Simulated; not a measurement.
## Charge state +1 of P_C in SiC (P6_3mc)

Aim: the structure, spin and electronic states of P_C in SiC (P6_3mc) with charge +1. The model is a cell of 108 host atoms with 1 C taken out and 1 P put in.

Program: an electronic-structure code. Level of theory: plane-wave PAW DFT, r2SCAN; relaxation and single points of a defect supercell at fixed charge in a uniform background. Results are calculated unless marked as measured.

## Step 1: Set-up

The cell holds 108 atoms: 54 Si, 53 C and 1 P. Cell: a = 9.236 Å, b = 9.236 Å, c = 15.108 Å, α = 90.0°, β = 90.0°, γ = 120.0°. It derives from SiC (space group P6_3mc). Nearest the centre at fractional (0.556, 0.444, 0.542): P59 at 0.00 Å, Si89 at 1.89 Å, Si53 at 1.89 Å, Si101 at 1.89 Å, Si51 at 1.89 Å, C23 at 3.08 Å, C47 at 3.08 Å, C11 at 3.08 Å. The cell carries charge +1.

Known beforehand: the electronic dielectric constant, (7.09, 7.09, 7.35), and the static one, (10.43, 10.43, 10.95), computed on the host (DFPT, PBEsol, on the r2SCAN cell), and a cell off the functional's own equilibrium shifts the ionic part.

The cell's shortest repeat is 9.2 Å.

## Step 2: Relaxing the atoms, r2SCAN

Random displacements of about 0.05 Å break the site symmetry at the start, so that the relaxation can reach a distorted minimum if there is one. Forces are taken at one point at (¼, ¼, ¼). The cell holds 1 electron fewer than the neutral one, with a uniform background that keeps it neutral on the whole.

The input, qp1.relax/input.yaml:

```yaml
crystal:
  lattice:
    - [9.23599493, 0.0, 0.0]
    - [-4.61799746, 7.99860624, 0.0]
    - [0.0, 0.0, 15.1078644]
  atoms:
    - { symbol: Si, position: [0.11111111, 0.22222222, 0.8329854] }
    - { symbol: Si, position: [0.22222222, 0.11111111, 0.3329854] }
    - { symbol: Si, position: [0.22222222, 0.11111111, 0.66650102] }
[... 1 atom line left out ...]
    - { symbol: Si, position: [0.0, 0.0, 0.49972248] }
[... 3 atom lines left out ...]
    - { symbol: C, position: [0.11111111, 0.22222222, 0.70799668] }
[... 1 atom line left out ...]
    - { symbol: C, position: [0.22222222, 0.11111111, 0.54152848] }
[... 2 atom lines left out ...]
    - { symbol: Si, position: [0.22222222, 0.44444444, 0.3329854] }
    - { symbol: Si, position: [0.22222222, 0.44444444, 0.66650102] }
[... 1 atom line left out ...]
    - { symbol: Si, position: [0.0, 0.33333333, 0.49972248] }
[... 5 atom lines left out ...]
    - { symbol: C, position: [0.22222222, 0.44444444, 0.54152848] }
[... 5 atom lines left out ...]
    - { symbol: Si, position: [0.0, 0.66666667, 0.49972248] }
[... 2 atom lines left out ...]
    - { symbol: C, position: [0.0, 0.66666667, 0.37436694] }
[... 4 atom lines left out ...]
    - { symbol: Si, position: [0.44444444, 0.22222222, 0.8329854] }
    - { symbol: Si, position: [0.55555556, 0.11111111, 0.3329854] }
    - { symbol: Si, position: [0.55555556, 0.11111111, 0.66650102] }
[... 1 atom line left out ...]
    - { symbol: Si, position: [0.33333333, 0.0, 0.49972248] }
[... 2 atom lines left out ...]
    - { symbol: C, position: [0.33333333, 0.0, 0.37436694] }
    - { symbol: C, position: [0.44444444, 0.22222222, 0.70799668] }
[... 1 atom line left out ...]
    - { symbol: C, position: [0.55555556, 0.11111111, 0.54152848] }
[... 1 atom line left out ...]
    - { symbol: Si, position: [0.44444444, 0.55555556, 0.8329854] }
    - { symbol: Si, position: [0.55555556, 0.44444444, 0.3329854] }
    - { symbol: Si, position: [0.55555556, 0.44444444, 0.66650102] }
[... 1 atom line left out ...]
    - { symbol: Si, position: [0.33333333, 0.33333333, 0.49972248] }
[... 2 atom lines left out ...]
    - { symbol: C, position: [0.33333333, 0.33333333, 0.37436694] }
    - { symbol: C, position: [0.44444444, 0.55555556, 0.70799668] }
[... 1 atom line left out ...]
    - { symbol: P, position: [0.55555556, 0.44444444, 0.54152848] }
[... 2 atom lines left out ...]
    - { symbol: Si, position: [0.55555556, 0.77777778, 0.3329854] }
    - { symbol: Si, position: [0.55555556, 0.77777778, 0.66650102] }
[... 1 atom line left out ...]
    - { symbol: Si, position: [0.33333333, 0.66666667, 0.49972248] }
[... 2 atom lines left out ...]
    - { symbol: C, position: [0.33333333, 0.66666667, 0.37436694] }
[... 2 atom lines left out ...]
    - { symbol: C, position: [0.55555556, 0.77777778, 0.54152848] }
[... 5 atom lines left out ...]
    - { symbol: Si, position: [0.66666667, 0.0, 0.49972248] }
[... 3 atom lines left out ...]
    - { symbol: C, position: [0.77777778, 0.22222222, 0.70799668] }
[... 3 atom lines left out ...]
    - { symbol: Si, position: [0.77777778, 0.55555556, 0.8329854] }
    - { symbol: Si, position: [0.88888889, 0.44444444, 0.3329854] }
    - { symbol: Si, position: [0.88888889, 0.44444444, 0.66650102] }
[... 1 atom line left out ...]
    - { symbol: Si, position: [0.66666667, 0.33333333, 0.49972248] }
[... 2 atom lines left out ...]
    - { symbol: C, position: [0.66666667, 0.33333333, 0.37436694] }
    - { symbol: C, position: [0.77777778, 0.55555556, 0.70799668] }
[... 1 atom line left out ...]
    - { symbol: C, position: [0.88888889, 0.44444444, 0.54152848] }
[... 2 atom lines left out ...]
    - { symbol: Si, position: [0.88888889, 0.77777778, 0.3329854] }
    - { symbol: Si, position: [0.88888889, 0.77777778, 0.66650102] }
[... 1 atom line left out ...]
    - { symbol: Si, position: [0.66666667, 0.66666667, 0.49972248] }
[... 2 atom lines left out ...]
    - { symbol: C, position: [0.66666667, 0.66666667, 0.37436694] }
    - { symbol: C, position: [0.77777778, 0.88888889, 0.70799668] }
[... 1 atom line left out ...]
    - { symbol: C, position: [0.88888889, 0.77777778, 0.54152848] }
    - { symbol: C, position: [0.77777778, 0.88888889, 0.04152848] }
  host:
    repeats: [3, 3, 1]
    atoms:
      - { symbol: Si, position: [0.33333333, 0.66666667, 0.8329854] }
      - { symbol: Si, position: [0.66666667, 0.33333333, 0.3329854] }
      # ... 10 more atoms of the perfect host
total_charge: 1
basis:
  ecutwfc: 500
  xc_grid: 2
hamiltonian:
  xc: r2scan
  pseudopotentials: { kind: paw, paw: { folder: soft_1 } }
kpoints:
  mp_grid: { grid: [1, 1, 1], shift: [0.25, 0.25, 0.25] }
scf:
  occupations: { method: fixed }
  max_iter: 100
output:
  forces: true
  charged_corrections:
    epsilon: [7.09, 7.09, 7.35]
    static_epsilon: [10.43, 10.43, 10.95]
    defect_position: [0.555556, 0.444444, 0.541528]
relax:
  f_tol: 0.02
  max_steps: 80
  random_displacement: { amplitude: 0.05, seed: 3534 }
checkpoint:
  write: "../qp1.relax.run"
  compress: false
  write_wavefunctions: true
  write_every: 100000
```

Command:

```bash
> dft run input.yaml --threads 4 --pin off --max-ram 15073MiB --backend cpu --events-out ev --progress --plain --runs-dir out
```

Numbers of over 12 decimals in the logs are rounded to 6 here.

The log of the run:

```text
[... repeated set-up lines and file paths are left out, and long positions are rounded to six places ...]
Engine: dft, x86_64-unknown-linux-gnu
Pseudopotentials: kind: paw
Pseudopotential: Si, paw, valence charge 4, recommended cutoff 500 eV (meta_gga), soft_1/Si.paw
Pseudopotential: C, paw, valence charge 4, recommended cutoff 500 eV (meta_gga), soft_1/C.paw
Pseudopotential: P, paw, valence charge 5, recommended cutoff 500 eV (meta_gga), soft_1/P.paw
Functional definition: r2SCAN
  parameter k0 = 0.174
  parameter k1 = 0.065
  parameter a1 = 4.9479
  exchange = r2scan_x(k0 = k0, k1 = k1, a1 = a1)
  correlation = r2scan_c
Crystal: 108 atoms, lattice volume = 1116.095 Å³
Basis set: ecut = 500 eV, 28399 PW (Γ), exchange–correlation on 144×144×240 points (8 copies of the dense FFT grid, shifted against one another)
Bands: 324, of which v1, the nominal top of the filled ones, is band 216 counted from 1 (215 counted from 0)
Symmetry: 1 space group operations
k-points: 1
Non-local potential: Si, projectors of the file, l = 0: 2, l = 1: 2, l = 2: 1
Non-local potential: C, projectors of the file, l = 0: 2, l = 1: 2, l = 2: 1
Non-local potential: P, projectors of the file, l = 0: 2, l = 1: 2, l = 2: 1
PAW form: soft (Blöchl's): semilocal exchange-correlation on the pseudo side does not see the compensation charge
PAW frozen core: Si, regenerated for the run's functional (the file was generated under x = pbe(κ = 0.804, μ = 0.219515), c = pbe(β = 0.066725))
PAW frozen core: C, regenerated for the run's functional (the file was generated under x = pbe(κ = 0.804, μ = 0.219515), c = pbe(β = 0.066725))
PAW frozen core: P, regenerated for the run's functional (the file was generated under x = pbe(κ = 0.804, μ = 0.219515), c = pbe(β = 0.066725))
PAW one-centre angular grid: Si, 302 points (default); XC on 160 Gauss nodes
PAW one-centre angular grid: C, 302 points (default); XC on 219 of its mesh's 2255 points in the sphere
PAW one-centre angular grid: P, 302 points (default); XC on 160 Gauss nodes
Initial density: superposition of atomic densities (chi_scale 0.1, normalization cell, long waves kept (reshape's long-wave potential 0.16 eV rms))
Initial wavefunctions: pseudopotential atomic-orbital guess
Functional: x = r2scan, c = r2scan; τ floored in thin density (d = 2e-4 eV/Å³)
SCF iter   1: F=—  HF=-48702.026539 eV  |F-HF|=—  |Δ(HF+E_count)|=         —  Δρ=1.33e-1  dr2=2.42e2  dr2_τ=2.73e1  ethr=3.10e-3  ⟨swp⟩=6.0  Hψ=1115  notcnv=0  defer=106
preconditioner: auto → Resta (q_TF=auto, 2.329 Å⁻¹)  ε∞=3.9  [insulator: Δε(μ)=3.568 eV  Ē_g=13.634 eV  n_scr=244 (ndim 8)  ℏωp=23.1 eV  f_vac=0.000  ε∞_Penn≈3.9]
SCF iter   2: F=—  HF=-48641.724548 eV  |F-HF|=—  |Δ(HF+E_count)|=    6.03e1  Δρ=4.91e-2  dr2=2.51e1  dr2_τ=2.81e0  ethr=3.10e-3  ⟨swp⟩=3.0  Hψ=674  notcnv=0  defer=105
SCF iter   3: F=—  HF=-48643.237744 eV  |F-HF|=—  |Δ(HF+E_count)|=    1.51e0  Δρ=1.88e-2  dr2=2.65e0  dr2_τ=8.85e-2  ethr=3.10e-3  ⟨swp⟩=2.0  Hψ=497  notcnv=0  defer=106
SCF iter   4: F=—  HF=-48643.730404 eV  |F-HF|=—  |Δ(HF+E_count)|=   4.93e-1  Δρ=1.88e-3  dr2=3.01e-2  dr2_τ=3.89e-3  ethr=6.14e-4  ⟨swp⟩=3.0  Hψ=439  notcnv=0  defer=106
SCF iter   5: F=—  HF=-48643.733012 eV  |F-HF|=—  |Δ(HF+E_count)|=   2.61e-3  Δρ=5.72e-4  dr2=4.05e-3  dr2_τ=4.88e-4  ethr=6.96e-6  ⟨swp⟩=3.0  Hψ=472  notcnv=0  defer=106
SCF iter   6: F=—  HF=-48643.732724 eV  |F-HF|=—  |Δ(HF+E_count)|=   2.88e-4  Δρ=1.55e-4  dr2=2.88e-4  dr2_τ=3.08e-5  ethr=9.39e-7  ⟨swp⟩=2.0  Hψ=499  notcnv=0  defer=106
SCF iter   7: F=—  HF=-48643.732769 eV  |F-HF|=—  |Δ(HF+E_count)|=   4.51e-5  Δρ=3.47e-5  dr2=1.14e-5  dr2_τ=6.58e-7  ethr=6.67e-8  ⟨swp⟩=2.0  Hψ=436  notcnv=0  defer=106
SCF iter   8: F=-48643.732773 eV  HF=-48643.732774 eV  |F-HF|=9.89e-7  |Δ(HF+E_count)|=   4.73e-6  Δρ=1.02e-5  dr2=1.63e-6  dr2_τ=1.80e-7  ethr=2.31e-9  ⟨swp⟩=5.0  Hψ=1042  notcnv=0
SCF 1 converged in 8 iterations: F = -48643.732773 eV  dr2 = 1.63e-6
  greatest PAW one-centre occupation: 0.835 electrons in one spin orbital (limit 2), on the P atom at site 58 (counted from 0), in its partial waves of l = 0
relax step   1: F+E_penalty+E_count = -48643.73277264 eV  Δ(F+E_penalty+E_count) = +0.000e0 eV  max|allowed force component| = 1.250e1 eV/Å  Δτ_max = 0.0000 Å  (8 SCF iters, dr2 threshold 1.00e-5 eV, accepted)
[... the SCF cycles and remarks between the steps are left out from here to the last step ...]
relax step   2: F+E_penalty+E_count = -48650.93984728 eV  Δ(F+E_penalty+E_count) = -7.207e0 eV  max|allowed force component| = 2.630e0 eV/Å  Δτ_max = 0.1947 Å  (6 SCF iters, dr2 threshold 1.00e-4 eV, accepted)
relax step   3: F+E_penalty+E_count = -48652.36114791 eV  Δ(F+E_penalty+E_count) = -1.421e0 eV  max|allowed force component| = 2.601e0 eV/Å  Δτ_max = 0.2000 Å  (6 SCF iters, dr2 threshold 1.00e-4 eV, accepted)
relax step   4: F+E_penalty+E_count = -48652.67225043 eV  Δ(F+E_penalty+E_count) = -3.111e-1 eV  max|allowed force component| = 2.575e-1 eV/Å  Δτ_max = 0.1800 Å  (5 SCF iters, dr2 threshold 1.00e-4 eV, accepted)
relax step   5: F+E_penalty+E_count = -48652.68505756 eV  Δ(F+E_penalty+E_count) = -1.281e-2 eV  max|allowed force component| = 5.219e-2 eV/Å  Δτ_max = 0.0202 Å  (5 SCF iters, dr2 threshold 4.15e-6 eV, accepted)
relax step   6: F+E_penalty+E_count = -48652.68706553 eV  Δ(F+E_penalty+E_count) = -2.008e-3 eV  max|allowed force component| = 2.023e-2 eV/Å  Δτ_max = 0.0056 Å  (5 SCF iters, accepted)
SCF iter   1: F=—  HF=-48652.687527 eV  |F-HF|=—  |Δ(HF+E_count)|=         —  Δρ=3.03e-5  dr2=1.10e-5  dr2_τ=9.23e-6  ethr=2.60e-8  ⟨swp⟩=4.0  Hψ=615  notcnv=0  defer=106
SCF iter   2: F=—  HF=-48652.687089 eV  |F-HF|=—  |Δ(HF+E_count)|=   4.38e-4  Δρ=1.63e-5  dr2=2.71e-6  dr2_τ=2.19e-8  ethr=2.55e-9  ⟨swp⟩=2.0  Hψ=449  notcnv=0  defer=106
SCF iter   3: F=-48652.687088 eV  HF=-48652.687088 eV  |F-HF|=1.39e-8  |Δ(HF+E_count)|=   4.69e-7  Δρ=2.89e-6  dr2=6.42e-8  dr2_τ=5.90e-9  ethr=2.31e-11  ⟨swp⟩=4.0  Hψ=1286  notcnv=0
SCF 7 converged in 3 iterations: F = -48652.687088 eV  dr2 = 6.42e-8
relax step   7: F+E_penalty+E_count = -48652.68708841 eV  Δ(F+E_penalty+E_count) = -2.288e-5 eV  max|allowed force component| = 6.677e-3 eV/Å  Δτ_max = 0.0008 Å  (3 SCF iters, accepted)
NSCF: frozen V_eff on 1 k-points
the band table was solved once a step of the walk had ended and its energy, with any forces and stress, was formed, with the checks that follow a solve (1718 applications of the Hamiltonian). They found nothing against the state; [...]
iter 1 solved again at ethr=1.49e-11 eV; its pass at ethr=3.10e-3 eV (dr2=6.42e-8 eV) is discarded
SCF iter   1: F=—  HF=-48652.687088 eV  |F-HF|=—  |Δ(HF+E_count)|=         —  Δρ=2.89e-6  dr2=6.42e-8  dr2_τ=5.90e-9  ethr=1.49e-11  ⟨swp⟩=1.0  Hψ=900  notcnv=0
SCF iter   2: F=-48652.687088 eV  HF=-48652.687088 eV  |F-HF|=6.62e-9  |Δ(HF+E_count)|=   1.78e-8  Δρ=1.73e-6  dr2=2.10e-8  dr2_τ=3.90e-10  ethr=1.49e-11  ⟨swp⟩=3.0  Hψ=749  notcnv=0
SCF 8 converged in 2 iterations: F = -48652.687088 eV  dr2 = 2.10e-8
NSCF: frozen V_eff on 1 k-points
the band table was solved once a step of the walk had ended and its energy, with any forces and stress, was formed, with the checks that follow a solve (1056 applications of the Hamiltonian). They found nothing against the state; [...]
SCF converged after 2 iterations
Free energy (F): -48652.687088 eV
Harris-Foulkes:  -48652.687088 eV  (|F-HF|=6.62e-9)
Internal energy: -48652.687088 eV  (E = F + TS)
E sigma→0 (E₀):  -48652.687088 eV
Fermi energy:    9.223618 eV
--- Per-component energies (eV) ---
  E_band       = 1397.247573
  E_kinetic    = 7198.043556
  E_local      = -5079.795475  (includes V_loc(G=0)·N_el)
  E_nonlocal   = 2390.742523
  E_hartree    = 1730.134483
  E_xc         = -5498.484255
  E_vxc        = -6361.739234  (∫ρ·V_xc dr)
  E_paw        = -33939.828377  (= ΣΔE_a)
  E_vpaw       = -505.439020  (= ΣTr[D̂ρ^β])
  E_aug_tail   = 0.000797  (compensation charges beyond the density's cutoff)
  E_vtau       = 295.165648  (kinetic-family band-sum trace: ∫τ·v_τ [+ j·A + Jᵃ·Aᵃ] dr)
  E_ewald      = -15447.969096
  E_core_change = -5.531245  (= ΣΔE_core)
  E_smearing   = -0.000000  (= −TS)
  E_closure    = 0.000000  (closes the sum)
  E_deformation_potential = 18.189690  (in the stress; not in F)
  Σ components = -48652.687088   (vs F -48652.687088, Δ=0.00e0)
--- Forces (eV/Å), atoms counted from 1 ---
  atom   1  Si    -0.00021673     0.00043261    -0.00125920
  atom   2  Si     0.00014373     0.00082235    -0.00074440
  [... 8 atoms left out ...]
  atom  11  C      0.00034409     0.00002799     0.00005729
  [... 11 atoms left out ...]
  atom  23  C      0.00003703    -0.00015467    -0.00031959
  [... 23 atoms left out ...]
  atom  47  C      0.00086911    -0.00041937    -0.00039558
  [... 3 atoms left out ...]
  atom  51  Si    -0.00080367     0.00060001    -0.00689639
  [... 1 atom left out ...]
  atom  53  Si     0.00039604    -0.00027870    -0.00063224
  [... 5 atoms left out ...]
  atom  59  P      0.00041229    -0.00024852     0.00627058
  [... 11 atoms left out ...]
  atom  71  C      0.00028171    -0.00038356    -0.00008466
  [... 17 atoms left out ...]
  atom  89  Si    -0.00019494    -0.00007810    -0.00029738
  [... 11 atoms left out ...]
  atom 101  Si     0.00053549    -0.00006160    -0.00097517
  [... 5 atoms left out ...]
  atom 107  C      0.00013302     0.00010655    -0.00023066
  [... 1 atom left out ...]
  max |Σ_I F_I| component: 4.50e-2 eV/Å
--- Charged-cell corrections in eV (Makov–Payne, q = +1.000 e, ε = [10.430, 10.430, 10.950]) ---
  F (periodic)     = -48652.687088  (uncorrected; the corrections below are reported, never added to it)
  E_corr1          = +0.166523  (monopole, q²α_M/2ε̄L, of the cell on which ε is isotropic)
  F Makov-Payne    = -48652.520566  (F + E_corr1; no measured alignment; for a localised charge, not one spread in a band: unchecked)
  no potential alignment in this run, which stands beside a crystal: run the host's input off dft write-host-input, and read the two finished runs by dft place-levels (neither reads a slab, a wire or a sheet, whose cell leaves a vacuum)
--- Band table (eV) ---
  k-point 0: bands = ["-6.4074", "-6.0892", "-5.9331", "-5.8999", [... 316 left out ...] "18.1746", "18.2092", "18.2371", "18.2529"]
--- Relaxed structure (7 steps of the walk, 7 accepted, 0 SCFs on fresh bases) ---
  F+E_penalty+E_count = -48652.68708841 eV   max|allowed force component| = 6.677e-3 eV/Å
  atoms:
    - { symbol: Si, position: [0.112042, 0.221871, 0.833505] }
    - { symbol: Si, position: [0.221197, 0.109838, 0.330675] }
    [... 8 atoms left out ...]
    - { symbol: C, position: [0.219643, 0.107680, 0.541833] }
    [... 11 atoms left out ...]
    - { symbol: C, position: [0.219485, 0.445285, 0.541792] }
    [... 23 atoms left out ...]
    - { symbol: C, position: [0.555186, 0.107779, 0.541752] }
    [... 3 atoms left out ...]
    - { symbol: Si, position: [0.556291, 0.444532, 0.684624] }
    [... 1 atom left out ...]
    - { symbol: Si, position: [0.305375, 0.319561, 0.493730] }
    [... 5 atoms left out ...]
    - { symbol: P, position: [0.555749, 0.445103, 0.542761] }
    [... 11 atoms left out ...]
    - { symbol: C, position: [0.555572, 0.781381, 0.541811] }
    [... 17 atoms left out ...]
    - { symbol: Si, position: [0.680759, 0.320059, 0.493683] }
    [... 11 atoms left out ...]
    - { symbol: Si, position: [0.681293, 0.695476, 0.493746] }
    [... 5 atoms left out ...]
    - { symbol: C, position: [0.893198, 0.781236, 0.541842] }
    [... 1 atom left out ...]
```

The job ended after 80 s (4 threads of Intel Xeon 6975P-C (Granite Rapids), shared host; peak memory 3.1 GiB).

The steps of the relaxation:

```csv
step,energy less that of the first step (eV),largest force component (eV/Å)
1,0.0000,12.5002
2,-7.2071,2.6297
3,-8.6284,2.6008
4,-8.9395,0.2575
5,-8.9523,0.0522
6,-8.9543,0.0202
7,-8.9543,0.0067
```

The atoms that moved most (Å, from the sites as typed, ahead of the random displacement, the mean shift of all atoms taken out):

```csv
atom,dx,dy,dz,length
Si51,0.001,-0.001,0.274,0.274
Si101,-0.003,0.229,-0.090,0.246
Si53,-0.200,-0.112,-0.090,0.246
Si89,0.186,-0.108,-0.091,0.233
C45,0.003,-0.034,0.053,0.063
C93,0.031,0.015,0.053,0.063
C57,-0.023,0.013,0.053,0.060
C56,-0.033,-0.010,-0.044,0.056
```

The largest force component ends at 0.0067 eV/Å, within the tolerance of 0.02 eV/Å. The energy fell by 8.95 eV, counted from the randomly displaced start.

Neighbours of P59 at the end:

```csv
atom,distance (Å)
Si89,2.133
Si101,2.135
Si53,2.135
Si51,2.143
C23,3.107
C71,3.107
C11,3.110
C107,3.111
C47,3.113
C95,3.113
C57,3.119
C93,3.129
C45,3.129
C92,3.154
C104,3.157
C56,3.157
```

(Continued in part 2 of 2.)

[Logs are printed without paths, hosts, clocks, repeated set-up lines and the standing remarks that a program may print on its own settings, such as how far it seeks lower states.]

[Hosts, paths, dates, database ids (printed as entryN), source tags and the programs' standing remarks are cut or masked in the printed files.]

[A defect's name tells the site on which it was built; relaxed atoms can leave that site.]

[For some hosts the program warned that the k-mesh of the response run may be too coarse for force constants and the static dielectric constant; such warnings are not shown here.]
